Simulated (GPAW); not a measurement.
# Dielectric function and optical constants of BaF2 (Frankdicksonite)

Aim: the dielectric function of BaF2 (Frankdicksonite), and the optical constants that follow from it.

Calculated with GPAW 26.7.0; DFT, PBE, plane-wave PAW (GPAW data sets), scalar-relativistic, RPA, optical limit.

## 1. Starting point

It takes space group Fm-3m (No. 225, cubic). Conventional cell: a = 6.200 Å, b = 6.200 Å, c = 6.200 Å, α = 90.00°, β = 90.00°, γ = 90.00°. Nearest to Ba lie 8 F at 2.68 Å. Nearest to F lie 4 Ba at 2.68 Å. Farther neighbours and most contacts between anions are not listed.

## 2. Ground state

The self-consistent density comes first; it also tells whether there is a gap, which decides the occupations and the need for a Drude term.

This step: DFT, PBE, plane-wave PAW (GPAW data sets), scalar-relativistic, ground state (GPAW 26.7.0).

gs.py reads:

```python
from ase import Atoms
from ase.dft.bandgap import bandgap
from gpaw import GPAW, PW, FermiDirac

atoms = Atoms(['Ba', 'F', 'F'],
              cell=[[0.000000000000, 3.100050000000, 3.100050000000],
                    [3.100050000000, 0.000000000000, 3.100050000000],
                    [3.100050000000, 3.100050000000, 0.000000000000]],
              scaled_positions=[[0.000000000000, 0.000000000000, 0.000000000000],
                                [0.750000000000, 0.750000000000, 0.750000000000],
                                [0.250000000000, 0.250000000000, 0.250000000000]],
              pbc=[True, True, True])
atoms.calc = GPAW(mode=PW(500), xc='PBE', kpts={'size': (6, 6, 6), 'gamma': True},
                  occupations=FermiDirac(0.05), maxiter=150, txt='gs.txt')
print('energy (eV)', atoms.get_potential_energy())
print('Fermi level (eV)', atoms.calc.get_fermi_level())
print('valence electrons', atoms.calc.get_number_of_electrons())
print('gap (eV)', bandgap(atoms.calc, output=None)[0])
print('direct gap (eV)', bandgap(atoms.calc, direct=True, output=None)[0])
atoms.calc.write('gs.gpw')
```

Launch:

```
$ OMP_NUM_THREADS=1 python gs.py
```

Numbers of over 12 decimals in the logs are rounded to 6 here.

Log:

```text
__  _  _
 | _ |_)|_||  |
 |__||  | ||/\| - 26.7.0

Versions:
  Python: 3.12.14
  ASE:    3.29.0
  Numpy:  2.5.5
  Scipy:  1.18.1
  Libxc:  7.0.0

Input parameters:
  mode=PW(ecut=500.0),
  kpts=MonkhorstPack(size=(6, 6, 6), gamma=True),
  maxiter=150,
  occupations=Occupations(name='fermi-dirac', width=0.05, fixmagmom=False),
  xc=XC(name='PBE')

Diagonalizing LCAO Hamiltonian
Converting LCAO to pw mode

                     F

            F

       Ba

Atoms  # Å, Bohr magnetons
|   | symbol |        x |        y |        z |    initial magnetic moments |
| 0 |     Ba | 0.000000 | 0.000000 | 0.000000 | ( 0.0000,  0.0000,  0.0000) |
| 1 |      F | 4.650075 | 4.650075 | 4.650075 | ( 0.0000,  0.0000,  0.0000) |
| 2 |      F | 1.550025 | 1.550025 | 1.550025 | ( 0.0000,  0.0000,  0.0000) |

Unit cell  # Å
| periodic |        x |        y |        z |  lengths |    angles |
|      yes | 0.000000 | 3.100050 | 3.100050 | 4.384133 | 60.000000 |
|      yes | 3.100050 | 0.000000 | 3.100050 | 4.384133 | 60.000000 |
|      yes | 3.100050 | 3.100050 | 0.000000 | 4.384133 | 60.000000 |

Number of symmetries: 48
Symmetry operations  # r_c * U_cc + t_c -> r_c
|    | kind |            matrix            |
|  0 |  σ   |  1, 0, 0,  1, 0,-1,  1,-1, 0 |
|  1 |  C2  |  1, 0, 0,  1,-1, 0,  1, 0,-1 |
|  2 |  E   |  1, 0, 0,  0, 1, 0,  0, 0, 1 |
|  3 |  σ   |  1, 0, 0,  0, 0, 1,  0, 1, 0 |
|  4 |  C4  |  1, 0,-1,  1, 0, 0,  1,-1, 0 |
|  5 |  S6  |  1, 0,-1,  1,-1, 0,  1, 0, 0 |
|  6 |  σ   |  1, 0,-1,  0, 1,-1,  0, 0,-1 |
|  7 |  C3  |  1, 0,-1,  0, 0,-1,  0, 1,-1 |
|  8 |  S6  |  1,-1, 0,  1, 0, 0,  1, 0,-1 |
|  9 |  C4  |  1,-1, 0,  1, 0,-1,  1, 0, 0 |
| 10 |  C3  |  1,-1, 0,  0,-1, 1,  0,-1, 0 |
| 11 |  σ   |  1,-1, 0,  0,-1, 0,  0,-1, 1 |
| 12 |  σ   |  0, 1, 0,  1, 0, 0,  0, 0, 1 |
| 13 |  C4  |  0, 1, 0,  0, 1,-1, -1, 1, 0 |
| 14 |  C3  |  0, 1, 0,  0, 0, 1,  1, 0, 0 |
| 15 |  S6  |  0, 1, 0, -1, 1, 0,  0, 1,-1 |
| 16 |  C2  |  0, 1,-1,  1, 0,-1,  0, 0,-1 |
| 17 |  σ   |  0, 1,-1,  0, 1, 0, -1, 1, 0 |
| 18 |  S4  |  0, 1,-1,  0, 0,-1,  1, 0,-1 |
| 19 |  C4  |  0, 1,-1, -1, 1, 0,  0, 1, 0 |
| 20 |  C3  |  0, 0, 1,  1, 0, 0,  0, 1, 0 |
| 21 |  σ   |  0, 0, 1,  0, 1, 0,  1, 0, 0 |
| 22 |  S6  |  0, 0, 1,  0,-1, 1, -1, 0, 1 |
| 23 |  C4  |  0, 0, 1, -1, 0, 1,  0,-1, 1 |
| 24 |  S4  |  0, 0,-1,  1, 0,-1,  0, 1,-1 |
| 25 |  C3  |  0, 0,-1,  0, 1,-1,  1, 0,-1 |
| 26 |  C2  |  0, 0,-1,  0,-1, 0, -1, 0, 0 |
| 27 |  S6  |  0, 0,-1, -1, 0, 0,  0,-1, 0 |
| 28 |  S4  |  0,-1, 1,  1,-1, 0,  0,-1, 0 |
| 29 |  C4  |  0,-1, 1,  0, 0, 1, -1, 0, 1 |
| 30 |  C2  |  0,-1, 1,  0,-1, 0,  1,-1, 0 |
| 31 |  σ   |  0,-1, 1, -1, 0, 1,  0, 0, 1 |
| 32 |  C3  |  0,-1, 0,  1,-1, 0,  0,-1, 1 |
| 33 |  S6  |  0,-1, 0,  0, 0,-1, -1, 0, 0 |
| 34 |  S4  |  0,-1, 0,  0,-1, 1,  1,-1, 0 |
| 35 |  C2  |  0,-1, 0, -1, 0, 0,  0, 0,-1 |
| 36 |  C2  | -1, 1, 0,  0, 1, 0,  0, 1,-1 |
| 37 |  S6  | -1, 1, 0,  0, 1,-1,  0, 1, 0 |
| 38 |  S4  | -1, 1, 0, -1, 0, 1, -1, 0, 0 |
| 39 |  C3  | -1, 1, 0, -1, 0, 0, -1, 0, 1 |
| 40 |  S6  | -1, 0, 1,  0, 0, 1,  0,-1, 1 |
| 41 |  C2  | -1, 0, 1,  0,-1, 1,  0, 0, 1 |
| 42 |  C3  | -1, 0, 1, -1, 1, 0, -1, 0, 0 |
| 43 |  S4  | -1, 0, 1, -1, 0, 0, -1, 1, 0 |
| 44 |  C2  | -1, 0, 0,  0, 0,-1,  0,-1, 0 |
| 45 |  i   | -1, 0, 0,  0,-1, 0,  0, 0,-1 |
| 46 |  σ   | -1, 0, 0, -1, 1, 0, -1, 0, 1 |
| 47 |  C2  | -1, 0, 0, -1, 0, 1, -1, 1, 0 |

BZ-sampling:
  Number of BZ points: 216
  Number of IBZ points: 16

  Monkhorst-Pack size: [6, 6, 6]
  Monkhorst-Pack shift: [0.083333, 0.083333, 0.083333]

K-points  # in reciprocal-cell coordinates
|     |                                coordinates |     weight |
|   0 | (  0.00000000,   0.00000000,   0.00000000) | 0.00462963 |
|   1 | (  0.16666667,   0.16666667,   0.00000000) | 0.02777778 |
|   2 | (  0.16666667,   0.16666667,   0.16666667) | 0.03703704 |
|   3 | (  0.33333333,   0.16666667,   0.16666667) | 0.05555556 |
|   4 | (  0.33333333,   0.33333333,  -0.33333333) | 0.05555556 |
|   5 | (  0.33333333,   0.33333333,   0.00000000) | 0.02777778 |
|   6 | (  0.33333333,   0.33333333,   0.16666667) | 0.11111111 |
|   7 | (  0.33333333,   0.33333333,   0.33333333) | 0.03703704 |
|   8 | (  0.50000000,   0.33333333,  -0.33333333) | 0.11111111 |
|   9 | (  0.50000000,   0.33333333,  -0.16666667) | 0.05555556 |
| ... |                                            |            |
|  15 | (  0.50000000,   0.50000000,   0.50000000) | 0.01851852 |

Plane wave coefficients: 1527
Cutoff: 500.0 eV

Spin-components: 1 (collinear spins)
Bands:           13
Projectors:      16
Spin-degeneracy: 2
Datatype:        complex128

Parallelization:
  kpt:    1
  domain: 1
  band:   1

Density:
  Valence electrons: 24.0
  Components: 1
  Grid points: [24 24 24]
  Charge: 0.0  # |e|

Potential:
  Grid points: [24 24 24]

species:
  Ba:
    name:    Barium
    id:
    Z:       56.0
    valence: 10
    core:    46
    charge:  0.0  # [|e|]
    compensation charges:
      type: gauss
      rc: 0.37  # [Å]
      lmax: 2
    cutoffs:
      filter: 2.06  # [Å]
      core: 2.33  # [Å]
    projectors
    | kind |    occ | energy [eV] | rcut [Å] |
    |   5s |  2.000 |     -33.644 |    1.164 |
    |   6s |  2.000 |      -3.229 |    1.164 |
    |   5p |  6.000 |     -18.744 |    1.164 |
    |    p |        |       0.000 |    1.164 |
    |    d |        |       0.000 |    1.164 |
    |    d |        |      27.211 |    1.164 |

    Using partial waves for Ba as LCAO basis

  F:
    name:    Fluorine
    id:
    Z:       9.0
    valence: 7
    core:    2
    charge:  0.0  # [|e|]
    compensation charges:
      type: gauss
      rc: 0.20  # [Å]
      lmax: 2
    cutoffs:
      filter: 1.14  # [Å]
      core: 0.74  # [Å]
    projectors
    | kind |    occ | energy [eV] | rcut [Å] |
    |   2s |  2.000 |     -29.898 |    0.635 |
    |   2p |  5.000 |     -11.110 |    0.635 |
    |    s |        |      -2.687 |    0.635 |
    |    p |        |      16.102 |    0.635 |
    |    d |        |       0.000 |    0.635 |

    Using partial waves for F as LCAO basis

Reference energy: -226706.004082  # eV

eigensolver:
  PPCG
  Converge bands: occupied
  niter=2

density mixing:
  MSR1-Mixer
  Pratt-step length: 0.05
  Maximum mixing coefficient: 0.75
  Old densities: 10
  SVD Regularization: 0.005
  Good broyden scale: 1.0
  Trust region scale: 1.0
  Backstep threshold: 4.0
  History deletion threshold: 6.0
  Fourier metric: weight=20.0, sigma=0.015

occupation numbers:
  Fermi-Dirac:
    width: 0.0500  # eV

poisson solver:
  ecut: 4000.0  # eV

xc functional:
  name: PBE with 2 nearest neighbor stencil

convergence criteria:
- Maximum [total energy] change in last 3 cyles: 0.0005 eV / valence electron
- Maximum integral of absolute [dens]ity change: 0.0001 electrons / valence electron
- Maximum integral of absolute [eigenst]ate change: 4e-08 eV^2 / valence electron
maximum number of iterations: 150

SCF iterations
|iter     |      energy | eigst |  dens |
|iter:   1||  -17.654027 | -0.32 |       |
|iter:   2||  -17.419208 | -1.76 | -1.11 |
|iter:   3||  -16.757038 | -0.49 | -1.16 |
|iter:   4||  -16.778190 | -2.61 | -1.52 |
|iter:   5||  -16.796269 | -3.16 | -1.81 |
|iter:   6||  -16.796802 | -4.60 | -2.73 |
|iter:   7||  -16.796824c| -5.83 | -3.25 |
|iter:   8||  -16.796825c| -7.21 | -4.07c|
|iter:   9||  -16.796825c| -8.13c| -4.80c|

Converged in 9 steps
SCF loop duration: 6.375 s (0.708 s/step)
Energy contributions relative to reference atoms: (reference = -226706.004082)

Energy contributions:
  Kinetic:          20.628669
  Coulomb:         -19.468445
  Zero:              0.416760
  External:          0.000000
  Xc:              -18.373809
  Entropy:          -0.000000
  Spinorbit:         0.000000
  ----------------------------
  Free energy:     -16.796825
  Extrapolated:    -16.796825

dipole moment: (-37.506998, -37.506998, -37.506998)  # |e|*Ang

Fermi level: 4.036
Eigenvalues  # (at kpt = [0.000, 0.000, 0.000])
| band index |      eig [eV] | occ [0-2] |
|          0 |       -21.201 |     2.000 |
|        ... |               |           |
|          4 |        -6.063 |     2.000 |
|          5 |        -6.063 |     2.000 |
|          6 |         0.361 |     2.000 |
|          7 |         0.361 |     2.000 |
|          8 |         0.361 |     2.000 |
|          9 |         1.764 |     2.000 |
|         10 |         1.765 |     2.000 |
|         11 |         1.765 |     2.000 |
|         12 |         8.626 |     0.000 |

Gap: 6.796 eV
Transition (v -> c):
  (s=0, k=3, n=11, [0.33, 0.17, 0.17]) -> (s=0, k=0, n=12, [0.00, 0.00, 0.00])
Direct/indirect transitions are different
Direct gap: 6.861 eV
Transition at: (s=0, k=0, n=11, [0.00, 0.00, 0.00])

--- standard output ---
energy (eV) -16.796825
Fermi level (eV) 4.035568
valence electrons 24.0
gap (eV) 6.795843
direct gap (eV) 6.860908
```

The job ended after 8 s (1 thread of Arm Neoverse V1, shared host; peak memory 0.14 GiB).

Numbers from this step:

- energy: -16.80 eV
- Fermi energy: 4.036 eV
- gap on the k-mesh: 6.796 eV
- direct gap on the mesh: 6.861 eV
- electrons: 24

There is a gap, 6.80 eV on this mesh (points off the mesh can give less), so no carriers' term is needed.

## 3. Bands for the response

At the fixed density, many empty bands are solved on the mesh of the response, since the spectrum sums over them.

This step: DFT, PBE, plane-wave PAW (GPAW data sets), scalar-relativistic, bands at fixed density (GPAW 26.7.0).

nscf.py reads:

```python
from ase.dft.bandgap import bandgap
from gpaw import GPAW, FermiDirac

calc = GPAW('gs.gpw').fixed_density(kpts={'size': (9, 9, 9), 'gamma': True}, nbands=48, convergence={'bands': 42},
                                    occupations=FermiDirac(0.001), txt='nscf.txt')
print('gap (eV)', bandgap(calc, output=None)[0])
print('direct gap (eV)', bandgap(calc, direct=True, output=None)[0])
print('top band over the Fermi level (eV)', min(calc.get_eigenvalues(kpt=k)[41] for k in range(len(calc.get_ibz_k_points()))) - calc.get_fermi_level())
calc.write('full.gpw', mode='all')
```

Launch:

```
$ OMP_NUM_THREADS=1 python nscf.py
```

Log:

```text
Diagonalizing LCAO Hamiltonian
Converting LCAO to pw mode
convergence criteria:
- Maximum integral of absolute [eigenst]ate change: 4e-08 eV^2 / valence electron
maximum number of iterations: 150

SCF iterations
|iter     |      energy | eigst |  dens |
|iter:   1||             | +3.57 |       |
|iter:   2||             | +2.28 |       |
|iter:   3||             | +1.33 |       |
|iter:   4||             | +0.27 |       |
|iter:   5||             | -0.74 |       |
|iter:   6||             | -1.65 |       |
|iter:   7||             | -2.52 |       |
|iter:   8||             | -3.40 |       |
|iter:   9||             | -4.27 |       |
|iter:  10||             | -5.12 |       |
|iter:  11||             | -5.98 |       |
|iter:  12||             | -6.74 |       |
|iter:  13||             | -7.28 |       |
|iter:  14||             | -7.89c|       |
SCF steps: 14
  __  _  _
 | _ |_)|_||  |
 |__||  | ||/\| - 26.7.0

Versions:
  Python: 3.12.14
  ASE:    3.29.0
  Numpy:  2.5.5
  Scipy:  1.18.1
  Libxc:  7.0.0

Input parameters:
  mode=PW(ecut=500.0),
  convergence={'bands': 42},
  gpts=array([24, 24, 24]),
  kpts=MonkhorstPack(size=(9, 9, 9), gamma=True),
  maxiter=150,
  nbands=48,
  occupations=Occupations(name='fermi-dirac', width=0.001, fixmagmom=False),
  parallel={},
  xc=XC(name='PBE')

--- standard output ---
gap (eV) 6.779337
direct gap (eV) 6.860908
top band over the Fermi level (eV) 32.442628
```

Wall time 67 s (1 thread); peak memory 0.2 GiB.

Numbers from this step:

* gap on the k-mesh: 6.779 eV

## 4. Dielectric function, RPA

Transitions between filled and empty bands, summed over the zone, give the optical response, so mesh, band count and broadening shape it.

The induced potential is part of this response.

This step: DFT, PBE, plane-wave PAW (GPAW data sets), scalar-relativistic, RPA, optical limit (GPAW 26.7.0).

df.py reads:

```python
from gpaw.response.df import DielectricFunction

df = DielectricFunction('full.gpw', frequencies={'type': 'nonlinear', 'domega0': 0.03, 'omega2': 8},
                        ecut=60,
                        eta=0.1,
                        nbands=42,
                        txt='df.txt')
for direction in ['x']:
    df.get_dielectric_function(xc='RPA', direction=direction, filename=f'df_{direction}.csv')
```

Launch:

```
$ OMP_NUM_THREADS=1 python df.py
```

Log:

```text
Using integrator: PointIntegrator
NonLinearFrequencyDescriptor(from 0.000 to 60.499 eV, 489 points)
Nonperiodic BCs:  [False False False]
Using integrator: PointIntegrator
NonLinearFrequencyDescriptor(from 0.000 to 60.499 eV, 489 points)
Nonperiodic BCs:  [False False False]

Calculating chi0 body with:
    Ground state adapter containing:
    Number of spins: 1
    Number of kpoints: 729
    Number of irreducible kpoints: 35
    Number of completely occupied states: 12
    Number of partially occupied states: 12

    Linear response parametrization:
    q_c: [0.0, 0.0, 0.0]
    Number of frequency points: 489
    Planewave cutoff: 60.0
    Number of bands: 42
    Number of planewaves: 59
    Broadening (eta): 0.1

Integrating chi0 body.

Symmetries of q_c:
    Direct symmetries (Uq -> q): 48
    Indirect symmetries (TUq -> q): 0
In total 48 allowed symmetries.

35 groups of equivalent kpoints. 95.198903% reduction.

Integral kind: spectral function

Calculating chi0 optical extensions with:
    Ground state adapter containing:
    Number of spins: 1
    Number of kpoints: 729
    Number of irreducible kpoints: 35
    Number of completely occupied states: 12
    Number of partially occupied states: 12

    Linear response parametrization:
    Number of frequency points: 489
    Planewave cutoff: 60.0
    Number of bands: 42
    Number of planewaves: 59
    Broadening (eta): 0.1
Integrating chi0 head and wings.

Symmetries of q_c:
    Direct symmetries (Uq -> q): 48
    Indirect symmetries (TUq -> q): 0
In total 48 allowed symmetries.

35 groups of equivalent kpoints. 95.198903% reduction.

Integral kind: spectral function wings
```

Wall time 12 s (1 thread); peak memory 0.3 GiB.

Numbers from this step:

| Item | Value |
| --- | --- |
| electronic dielectric constant ε∞, mean over x, y and z (by symmetry where fewer were run) | 2.244 |
| main peak of Im epsilon, first axis | 9.640 eV |
| centre of weight of the strongest loss peak in the window | 12.86 eV |

Some rows of df_x.csv (energy; Re and Im without local fields; Re and Im with them):

```text
0.000000, 2.464521, -0.000000, 2.243774, -0.000000
0.555532, 2.467538, 0.001090, 2.246351, 0.000931
1.143969, 2.477437, 0.002287, 2.254807, 0.001954
1.768324, 2.495925, 0.003661, 2.270615, 0.003132
2.431988, 2.525577, 0.005322, 2.296011, 0.004563
3.138794, 2.570458, 0.007464, 2.334551, 0.006419
3.893091, 2.637423, 0.010460, 2.392269, 0.009035
4.699832, 2.739235, 0.015152, 2.480496, 0.013172
5.564682, 2.904010, 0.024031, 2.624432, 0.021093
6.494155, 3.223879, 0.052709, 2.907769, 0.047176
7.495775, 3.801999, 0.421191, 3.415469, 0.384851
8.578281, 4.141577, 1.032882, 3.674726, 0.911785
9.751884, 3.190377, 4.325341, 2.706461, 3.873207
11.028587, 0.830591, 2.103772, 0.647001, 1.912541
12.422601, 0.475868, 1.495807, 0.202595, 1.483712
13.950874, 2.134101, 0.644054, 1.511598, 0.602737
15.633783, 2.686828, 1.857882, 1.333363, 0.603051
17.496047, 2.668358, 4.786021, 1.985561, 0.987027
19.567954, 0.846774, 3.970823, 1.154633, 0.944412
```

(Part 1 of 2 ends here.)

[Machine, clock and banner lines and Python warnings are left out of the logs.]

[Logs are printed without paths, hosts, clocks, repeated set-up lines and the standing remarks that a program may print on its own settings, such as how far it seeks lower states.]

[Hosts, paths, dates, database ids (printed as entryN), source tags and the programs' standing remarks are cut or masked in the printed files.]
